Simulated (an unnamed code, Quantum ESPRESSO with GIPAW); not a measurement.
# Solid-state NMR of LiHF2 by GIPAW

The task is to compute the NMR parameters of LiHF2 site by site.

Program: Quantum ESPRESSO with GIPAW 8.0dev (patched build). Level of theory: DFT, PBEsol, plane-wave PAW (pslibrary 1.0.0 recipes), scalar-relativistic, GIPAW; a patched development version of the program. Results are calculated unless marked as measured.

## (1) Starting point

It takes space group C2/m (No. 12, monoclinic). Conventional cell: a = 5.095 Å, b = 3.070 Å, c = 4.903 Å, α = 90.00°, β = 121.02°, γ = 90.00°. Nearest to F lie 1 H at 1.14 Å and 3 Li at 1.97 to 2.05 Å. Nearest to Li lie 6 F at 1.97 to 2.05 Å. Nearest to H lie 2 F at 1.14 Å. Farther neighbours and most contacts between anions are not listed.

As a file:

```cif
data_structure
_symmetry_space_group_name_H-M 'P 1'
_symmetry_Int_Tables_number 1
_cell_length_a 2.9742
_cell_length_b 2.9742
_cell_length_c 4.9029
_cell_angle_alpha 116.197
_cell_angle_beta 116.197
_cell_angle_gamma 62.139
_cell_volume 32.86
loop_
_atom_site_label
_atom_site_type_symbol
_atom_site_fract_x
_atom_site_fract_y
_atom_site_fract_z
_atom_site_occupancy
F1 F 0.79418 0.79418 0.24632 1
F2 F 0.20582 0.20582 0.75368 1
Li3 Li 0.00000 0.00000 0.00000 1
H4 H 0.00000 0.00000 0.50000 1
```

The cell is a computed entry of the Materials Project; it need not be the form that is stable at ambient conditions.

This structure had its atoms relaxed beforehand (DFT, PBEsol, plane-wave PAW, default files (PAW set soft_2), scalar-relativistic, the unnamed code), starting from the database entry, since shieldings follow bond lengths closely.

## (2) Self-consistent run

First the ground state. The response equations take the occupied wavefunctions as exact, so conv_thr is set much tighter than for an energy. No empty states are asked for: the response is solved without them. The mesh has a spacing of 0.42 Å⁻¹ at most. The PAW files were made with ld1.x from the pslibrary 1.0.0 recipes, with GIPAW reconstruction switched on (the recipe of F slightly mended, as the packaged one fails to give a sound file).

The input, run_scf.py:

```python
from ase import Atoms
from ase.calculators.espresso import Espresso, EspressoProfile

atoms = Atoms(
    ['F', 'F', 'Li', 'H'],
    cell=[
        [2.54749600, -1.53489900, 0.00000000],
        [2.54749600, 1.53489900, 0.00000000],
        [-2.52694400, 0.00000000, 4.20152000],
    ],
    scaled_positions=[
        [0.79417970, 0.79417970, 0.24631572],
        [0.20582030, 0.20582030, 0.75368428],
        [-0.00000000, -0.00000000, -0.00000000],
        [0.00000000, 0.00000000, 0.50000000],
    ],
    pbc=True,
)
atoms.calc = Espresso(
    profile=EspressoProfile(command='mpirun -np 4 pw.x -nk 4', pseudo_dir='./'),
    pseudopotentials={
        'F': 'F.pbesol-n-kjpaw_psl.1.0.0-gipaw.UPF',
        'Li': 'Li.pbesol-sl-kjpaw_psl.1.0.0-gipaw.UPF',
        'H': 'H.pbesol-kjpaw_psl.1.0.0-gipaw.UPF',
    },
    input_data={
        'control': {'calculation': 'scf', 'prefix': 'x', 'outdir': './tmp/'},
        'system': {'ecutwfc': 55, 'ecutrho': 330, 'nbnd': 9},
        'electrons': {'conv_thr': 1.0e-10, 'mixing_beta': 0.7, 'electron_maxstep': 100},
    },
    kpts=(6, 6, 4),
    koffset=(0, 0, 0),
)
print('energy', atoms.get_potential_energy(), 'eV')
```

ASE writes espresso.pwi from it and starts pw.x, whose log goes to espresso.pwo.

The input, espresso.pwi:

```
&CONTROL
   calculation      = 'scf'
   outdir           = './tmp/'
   prefix           = 'x'
   pseudo_dir       = './'
/
&SYSTEM
   nbnd             = 9
   ecutwfc          = 55
   ecutrho          = 330
   ntyp             = 3
   nat              = 4
   ibrav            = 0
/
&ELECTRONS
   electron_maxstep = 100
   conv_thr         = 1e-10
   mixing_beta      = 0.7
/
&IONS
/
&CELL
/
&FCP
/
&RISM
/
ATOMIC_SPECIES
F 18.998403163 F.pbesol-n-kjpaw_psl.1.0.0-gipaw.UPF
Li 6.94 Li.pbesol-sl-kjpaw_psl.1.0.0-gipaw.UPF
H 1.008 H.pbesol-kjpaw_psl.1.0.0-gipaw.UPF

K_POINTS automatic
6 6 4  0 0 0

CELL_PARAMETERS angstrom
2.54749600000000 -1.53489900000000 0.00000000000000
2.54749600000000 1.53489900000000 0.00000000000000
-2.52694400000000 0.00000000000000 4.20152000000000

ATOMIC_POSITIONS angstrom
F 3.4239131873 -0.0000000000 1.0349004239  
F -0.8558651873 -0.0000000000 3.1666195761  
Li 0.0000000000 0.0000000000 0.0000000000  
H -1.2634720000 0.0000000000 2.1007600000
```

On the command line:

```sh
$ python run_scf.py
```

Log:

```text
Warning: card &CELL ignored
Warning: card &FCP ignored
Warning: card &RISM ignored

     using ibrav=0 with symmetry is DISCOURAGED, use correct ibrav instead

     bravais-lattice index     =            0
     lattice parameter (alat)  =       5.6204  a.u.
     unit-cell volume          =     221.7310 (a.u.)^3
     number of atoms/cell      =            4
     number of atomic types    =            3
     number of electrons       =        18.00
     number of Kohn-Sham states=            9
     kinetic-energy cutoff     =      55.0000  Ry
     charge density cutoff     =     330.0000  Ry
     scf convergence threshold =      1.0E-10
     mixing beta               =       0.7000
     number of iterations used =            8  plain     mixing
     Exchange-correlation= SLA-PW-PSX-PSC
                           (   1   4  10   8   0   0   0)
[...]
F                 7.00    18.99840     F ( 1.00)
     Li                3.00     6.94000     Li( 1.00)
     H                 1.00     1.00800     H ( 1.00)

      4 Sym. Ops., with inversion, found
[...]
number of k points=    47
[...]
Dense  grid:    22453 G-vectors     FFT dimensions: (  36,  36,  54)

     Smooth grid:    12199 G-vectors     FFT dimensions: (  27,  27,  45)

     Check: negative core charge=   -0.000003

     Initial potential from superposition of free atoms

     starting charge      17.9952, renormalised to      18.0000
     Starting wfcs are   14 randomized atomic wfcs

     Self-consistent Calculation

     iteration #  1     ecut=    55.00 Ry     beta= 0.70
     Davidson diagonalization with overlap
     ethr =  1.00E-02,  avg # of iterations =  2.0

     total energy              =    -133.86713310 Ry
     estimated scf accuracy    <       0.25064512 Ry

     iteration #  2     ecut=    55.00 Ry     beta= 0.70
     Davidson diagonalization with overlap
     ethr =  1.39E-03,  avg # of iterations =  3.0

     total energy              =    -133.94567561 Ry
     estimated scf accuracy    <       0.15808041 Ry

     iteration #  3     ecut=    55.00 Ry     beta= 0.70
     Davidson diagonalization with overlap
     ethr =  8.78E-04,  avg # of iterations =  2.0

     total energy              =    -133.97612581 Ry
     estimated scf accuracy    <       0.00128796 Ry

[...]
total energy              =    -133.97733772 Ry
[...]
iteration #  9     ecut=    55.00 Ry     beta= 0.70
     Davidson diagonalization with overlap
     ethr =  2.54E-10,  avg # of iterations =  2.4

     total energy              =    -133.97733773 Ry
     estimated scf accuracy    <          6.1E-09 Ry

     iteration # 10     ecut=    55.00 Ry     beta= 0.70
     Davidson diagonalization with overlap
     ethr =  3.41E-11,  avg # of iterations =  2.9

     End of self-consistent calculation
     [one-electron energies left out]

!    total energy              =    -133.97733773 Ry
     total all-electron energy =      -414.833415 Ry
     estimated scf accuracy    <          7.0E-12 Ry

     The total energy is the sum of the following terms:
     one-electron contribution =     -57.02980374 Ry
     hartree contribution      =      36.55567552 Ry
     xc contribution           =     -23.23152399 Ry
     ewald contribution        =     -68.93237920 Ry
     one-center paw contrib.   =     -21.33930633 Ry

     convergence has been achieved in  10 iterations
[...]
JOB DONE.
```

It converged in 10 cycles to an estimated accuracy of 7e-12 Ry, on 47 irreducible k-points.

## (3) Magnetic response

A uniform field breaks periodicity, so gipaw.x applies it as a wave of small q and takes the limit. It solves for the first-order states, builds the induced current and gets the field at each nucleus by Biot–Savart; the PAW spheres add what the smooth waves miss near the nuclei. pawproj makes the reconstruction use the PAW data sets' own projectors.

The input, nmr.in:

```
&inputgipaw
  job = 'nmr'
  prefix = 'x'
  tmp_dir = './tmp/'
  restart_mode = 'from_scratch'
  verbosity = 'low'
  q_gipaw = 0.01
  spline_ps = .true.
  conv_threshold = 1.0d-14
  use_nmr_macroscopic_shape = .false.
  pawproj(1) = .true.
  pawproj(2) = .true.
  pawproj(3) = .true.
/
```

On the command line:

```sh
$ mpirun -np 4 gipaw.x -in nmr.in > nmr.out
```

Log:

```text
[banner, memory and clock lines left out]
[a note of our patched build left out]

     Parallelizing q-star over 1 images

     IMPORTANT: XC functional enforced from input :
     Exchange-correlation= PBESOL
                           (   1   4  10   8   0   0   0)
     Any further DFT definition will be discarded
     Please, verify this is what you really want

     Check: negative core charge=   -0.000003
[...]
projs nearly linearly dependent: l=0  n1,n2= 1, 2  s=  0.99970544
[...]
alpha_pv=     79.8396 eV

     spline_ps is .false., expect some extrapolation errors

     q-space interpolation up to    66.00 Rydberg

     GIPAW job: nmr
     NMR macroscopic correction: no
[...]
Computing the magnetic susceptibility     isolve=0    ethr=  0.1000E-13
     Starting from scratch
     k-point #    1 of    47      pool #  1
[...]
End of magnetic susceptibility calculation

     f-sum rule (1st term):
           -14.1532          0.0000         -0.0125
             0.0000        -14.1421          0.0000
            -0.0124          0.0000        -14.1797

     f-sum rule (2nd term):
            -0.7144          0.0000          0.0125
            -0.0000         -0.7255          0.0000
             0.0125         -0.0000         -0.6877

     f-sum rule (should be   -14.8625):
           -14.8675          0.0000          0.0001
            -0.0000        -14.8675          0.0000
             0.0001         -0.0000        -14.8674

[... susceptibilities left out ...]
     Contributions to the NMR chemical shifts: -------------------------------

     Macroscopic shape contribution in ppm:                    0.00
             0.0000          0.0000          0.0000
             0.0000          0.0000          0.0000
             0.0000          0.0000          0.0000

     Core contribution in ppm:

     Atom  1  F   pos: (  1.151219 -0.000000  0.347963)  core sigma:         305.83
     Atom  2  F   pos: ( -0.287767 -0.000000  1.064709)  core sigma:         305.83
     Atom  3  Li  pos: (  0.000000  0.000000  0.000000)  core sigma:           0.00
     Atom  4  H   pos: ( -0.424816  0.000000  0.706336)  core sigma:           0.00

     Bare contribution in ppm:

     Atom  1  F   pos: (  1.151219 -0.000000  0.347963)  bare sigma:          97.62
[...]
Atom  2  F   pos: ( -0.287767 -0.000000  1.064709)  bare sigma:          97.62
[...]
Atom  3  Li  pos: (  0.000000  0.000000  0.000000)  bare sigma:          12.67
[...]
Atom  4  H   pos: ( -0.424816  0.000000  0.706336)  bare sigma:           5.22
[...]
Diamagnetic contribution in ppm:

     Atom  1  F   pos: (  1.151219 -0.000000  0.347963)  dia sigma:          43.40
[...]
Atom  2  F   pos: ( -0.287767 -0.000000  1.064709)  dia sigma:          43.40
[...]
Atom  3  Li  pos: (  0.000000  0.000000  0.000000)  dia sigma:          70.29
[...]
Atom  4  H   pos: ( -0.424816  0.000000  0.706336)  dia sigma:           0.70
[...]
Paramagnetic contribution in ppm:

     Atom  1  F   pos: (  1.151219 -0.000000  0.347963)  para sigma:         184.61
[...]
Atom  2  F   pos: ( -0.287767 -0.000000  1.064709)  para sigma:         184.61
[...]
Atom  3  Li  pos: (  0.000000  0.000000  0.000000)  para sigma:          -1.44
[...]
Atom  4  H   pos: ( -0.424816  0.000000  0.706336)  para sigma:           0.00
[...]
Paramagnetic US occ-occ contribution in ppm:

     Atom  1  F   pos: (  1.151219 -0.000000  0.347963)  para_oo sigma:          -1.22
[...]
Atom  2  F   pos: ( -0.287767 -0.000000  1.064709)  para_oo sigma:          -1.22
[...]
Atom  3  Li  pos: (  0.000000  0.000000  0.000000)  para_oo sigma:          -0.01
[...]
Atom  4  H   pos: ( -0.424816  0.000000  0.706336)  para_oo sigma:           0.00
[...]
Paramagnetic US L_R Q_R contribution in ppm:

     Atom  1  F   pos: (  1.151219 -0.000000  0.347963)  para_lq sigma:        -299.87
[...]
Atom  2  F   pos: ( -0.287767 -0.000000  1.064709)  para_lq sigma:        -299.87
[...]
Atom  3  Li  pos: (  0.000000  0.000000  0.000000)  para_lq sigma:          -0.19
[...]
Atom  4  H   pos: ( -0.424816  0.000000  0.706336)  para_lq sigma:           0.00
[...]
Total NMR chemical shifts in ppm: ---------------------------------------
     (adopting the Simpson convention for anisotropy and asymmetry)-----------

     Atom  1  F   pos: (  1.151219 -0.000000  0.347963)  Total sigma:         330.37
           307.2176          0.0000         33.3133
             0.0000        294.9252          0.0000
            33.3198         -0.0000        388.9702

     F       1    anisotropy:    105.69    eta:    0.0062
[...]
Atom  2  F   pos: ( -0.287767 -0.000000  1.064709)  Total sigma:         330.37
[... its tensor is left out ...]
     Atom  3  Li  pos: (  0.000000  0.000000  0.000000)  Total sigma:          81.32
            82.9198          0.0000         -1.5668
            -0.0000         81.2703         -0.0000
            -1.2045         -0.0000         79.7561

     Li      3    anisotropy:      3.19    eta:    0.9576
[...]
Atom  4  H   pos: ( -0.424816  0.000000  0.706336)  Total sigma:           5.92
            -3.3866         -0.0000         14.9980
             0.0000         -9.6151          0.0000
            14.8362          0.0000         30.7677

     H       4    anisotropy:     45.67    eta:    0.0207
[...]
```

The f-sum rule is met to 0.0050 of 14.9 (0.03 %). Converged shieldings require that this miss be small, but a small miss does not prove them.

From the symmetric part of each tensor, with principal values σ11 ≤ σ22 ≤ σ33: σ_iso is their mean, the span is σ33 − σ11 and the skew 3(σ_iso − σ22)/span. (gipaw.x prints an anisotropy in another convention.)

```
site  atom no.  atoms in cell  σ_iso (ppm)  span (ppm)  skew
   F         1              2        330.4       105.9  0.99
  Li         3              1        81.32        4.21  0.03
   H         4              1         5.92       45.98  0.97
```

The macroscopic shape term is switched off. For a spherical sample the valence susceptibility of this run would add about 7 ppm to every site, a rough estimate, since the susceptibility converges slowly and lacks part of the PAW terms. Differences within the crystal don't depend on it, but shieldings of different compounds can't be compared to better than a few ppm without it.

In this run the largest span is that of F (site symmetry m), with principal values 294.9, 295.4 and 400.8 ppm. On F the most shielded direction lies along its short bond to H: a field along the bond can't mix the bonding orbital with those across it, so the paramagnetic term is smallest there.

How the isotropic values are made up (ppm). The core part is that of the free atom's core; bare is the current of the smooth valence states; the last two are what the PAW spheres add to the diamagnetic and the paramagnetic current:

```
site   core  bare  reconstruction, dia  reconstruction, para
   F  305.8  97.6                 43.4                -116.5
  Li    0.0  12.7                 70.3                  -1.6
   H    0.0   5.2                  0.7                   0.0
```

## (4) Field gradients

7Li and 2H have a quadrupole moment, which couples to the field gradient and broadens the lines. The gradient is a property of the ground-state density and needs no response; it is taken from a second code that counts the whole PAW charge. C_Q = eQV_zz/h, with Q = -0.0401 barn for 7Li, 0.00285783 barn for 2H.

This step: DFT, PBEsol, plane-wave PAW, default files (PAW set soft_2), scalar-relativistic, field gradients (unnamed code), on the same atoms.

The input, input.yaml:

```yaml
crystal:
  lattice:
    - [2.547496, -1.534899, 0.0]
    - [2.547496, 1.534899, 0.0]
    - [-2.526944, 0.0, 4.20152]
  atoms:
    - { symbol: F, position: [0.7941796957, 0.7941796957, 0.2463157201] }
    - { symbol: F, position: [0.2058203043, 0.2058203043, 0.7536842799] }
    - { symbol: Li, position: [0.0, 0.0, 0.0] }
    - { symbol: H, position: [0.0, 0.0, 0.5] }
kpoints:
  mp_grid: { grid: [7, 7, 4] }
scf:
  occupations: { method: fixed }
hamiltonian:
  xc: pbesol
output:
  forces: false
  stress: false
  efg: { quadrupole_moments_barn: { Li: -0.0401, H: 0.00285783 } }
  write_density: true
  write_potential: true
  elf: true
  volumetric_format: npy
```

On the command line:

```sh
$ dft run input.yaml --threads 4 --pin off --max-ram 8192MiB --backend cpu --events-out ev --progress --plain --runs-dir out
```

Log:

```text
[... set-up, SCF cycles and energies left out ...]
--- PAW observables at the nuclei: V_zz in 10²¹ V/m², potentials from the cell's mean, atoms counted from 1 ---
  atom   1  F  V_zz =   +10.034666   η = 0.0107   by run symmetry: allowed
  atom   2  F  V_zz =   +10.034666   η = 0.0107   by run symmetry: allowed
  atom   3  Li V_zz =    -0.062653   η = 0.4860   by run symmetry: allowed   C_q = +0.0607 MHz
  atom   4  H  V_zz =    +1.017047   η = 0.0483   by run symmetry: allowed   C_q = +0.0703 MHz
--- Band table (eV; the first three rows and the last of 60) ---
  k-point 0: bands = ["-40.8671", "-21.8542", "-20.3171", "-6.4283", "-1.3402", "-1.3021", "-1.2807", "-1.2295", "-1.0836", "7.3738", "11.7631", "16.6663", "17.9405"]
  k-point 1: bands = ["-40.8669", "-21.7421", "-20.4775", "-5.9804", "-1.8216", "-1.4768", "-1.3888", "-1.1602", "-1.0545", "7.9575", "11.4855", "16.4226", "17.9847"]
  k-point 2: bands = ["-40.8667", "-21.5945", "-20.6725", "-5.3726", "-2.6114", "-1.5616", "-1.4383", "-1.1180", "-0.9688", "8.5300", "11.3383", "15.8483", "18.0480"]
  k-point 59: bands = ["-40.8383", "-21.4661", "-20.2630", "-5.8193", "-3.1532", "-2.5347", "-2.0720", "-1.7895", "-1.4251", "11.5603", "13.6706", "15.1684", "16.1034"]

[the lines on potentials at the nuclei are left out]
```

Run time: 0.54 s. Hardware: 4 threads; peak memory 0.38 GiB.

The same from gipaw.x, job efg, which warns that it leaves out the neighbours' augmentation charge. V_zz in 10²¹ V/m²:

```
site  unnamed  gipaw.x  η_Q, first  η_Q, second
   F  10.035   10.215        0.01         0.00
  Li  -0.063   -0.384        0.49         0.14
   H   1.017    4.810        0.05         0.06
```

Among gradients over 0.05 the ratio is farthest from one on Li, by 513 %; the first column is used below.

Among nuclei of half-integer spin the second-order effect is largest for 7Li on Li (spin 3/2, C_Q 0.06 MHz): at 9.4 T it moves the centre of gravity of the MAS line by -0.0041 ppm from δ_iso, and by a quarter of that at twice the field, by δ_Q = −(3/40)(C_Q/ν0)²(1 + η²/3)[I(I+1) − 3/4]/[I²(2I−1)²] × 10⁶ ppm with ν0 = 155.6 MHz.

## (5) From shieldings to shifts

Spectra are read against a reference compound, and shifts rise as shieldings fall. A slope other than one corrects for the functional's tendency to overstate or understate differences of shielding. For ¹H and ⁷Li, with little paramagnetic shielding, slope and scatter come mostly from geometry, vibration and the shape term.

Shifts follow from reference lines fitted to measured solids with this functional and these files. 7Li: δ = (87.45 − σ), zero at aqueous Li+, fitted to 8 measured values, from Li2CO3, Li2O, Li2S, Li2Si2O5, LiBr, LiCl, LiF and LiPF6, with a scatter of 0.96 ppm r.m.s., with σ taken with the shape term of a sphere (7.0 ppm here); 1H: δ = (29.71 − σ) / 1.204, zero at TMS, fitted to 11 measured values, from Ca(BH4)2, Ca(OH)2, CsH2PO4, LiBH4, LiH, MgH2, NaH, NaOH and NH4H2PO4, with a scatter of 0.61 ppm r.m.s., with σ taken with the shape term of a sphere (7.0 ppm here). Kinds of site that fitted badly were split off after the misses were seen, so the scatter is that of the points kept.

Covalently bonded atoms count as neighbours within 1.18 times the sum of their radii. Otherwise a cation's neighbours lie within 1.2 times its shortest bond (1.3 for large cations, each anion's radius taken off where they differ), and an anion's are the cations that count it.

```
site  atom no.  atoms in cell           surroundings     bonds (Å)  δ_iso (ppm)  C_Q (MHz)   η_Q
   F         1              2    bound to H and 3 Li  1.14 to 2.05            -          -     -
  Li         3              1                   LiF6  1.97 to 2.05        -0.83      0.061  0.49
   H         4              1  centred between two F         1.141        13.97      0.070  0.05
```

Simulated spectrum, 7Li fast MAS, 23.5 T (388.9 MHz), central transition to second order, lines broadened by 0.5 ppm; rigid lattice, with dipolar and J couplings and satellite transitions left out: a single narrow line at -0.83 ppm.

Simulated spectrum, 1H MAS at 62.5 kHz, 14.1 T (600.3 MHz), lines broadened by 0.5 ppm; rigid lattice, with dipolar and J couplings left out: a single narrow line at 13.97 ppm.

## (6) Summary of results

```yaml
7li_shift: -0.83 ppm
7li_size_of_c_q: 0.061 MHz
1h_shift: 13.97 ppm
2h_size_of_c_q: 0.070 MHz
19f_shielding_without_shape_term: 330.4 ppm
```

In words: 7Li has one site (LiF6), with isotropic shift -0.83 ppm and C_Q 0.06 MHz. 1H has one site (centred between two F), with isotropic shift 13.97 ppm. No sound run at another cutoff or mesh is at hand, so convergence rests on the f-sum rule and on experience with these files. Hydrogen's values are less sure: spans of ¹H carry errors of some ppm on PAW files, the bulk susceptibility matters on its narrow scale, and it is treated as a fixed classical nucleus at 0 K. This build of gipaw.x prints that it is not audited and that its numbers are no references by themselves. It also reports spline_ps as false although the input sets it; why was not traced.

[Banner, clock, file and message-heading lines were taken out of the pw.x and gipaw.x logs.]

[Logs are printed without paths, hosts, clocks, repeated set-up lines and the standing remarks that a program may print on its own settings, such as how far it seeks lower states.]

[Hosts, paths, dates, database ids (printed as entryN), source tags and the programs' standing remarks are cut or masked in the printed files.]

[Where no reference line passes its bar on scatter, no shift is given, so a measured shift of this compound may stand uncompared.]
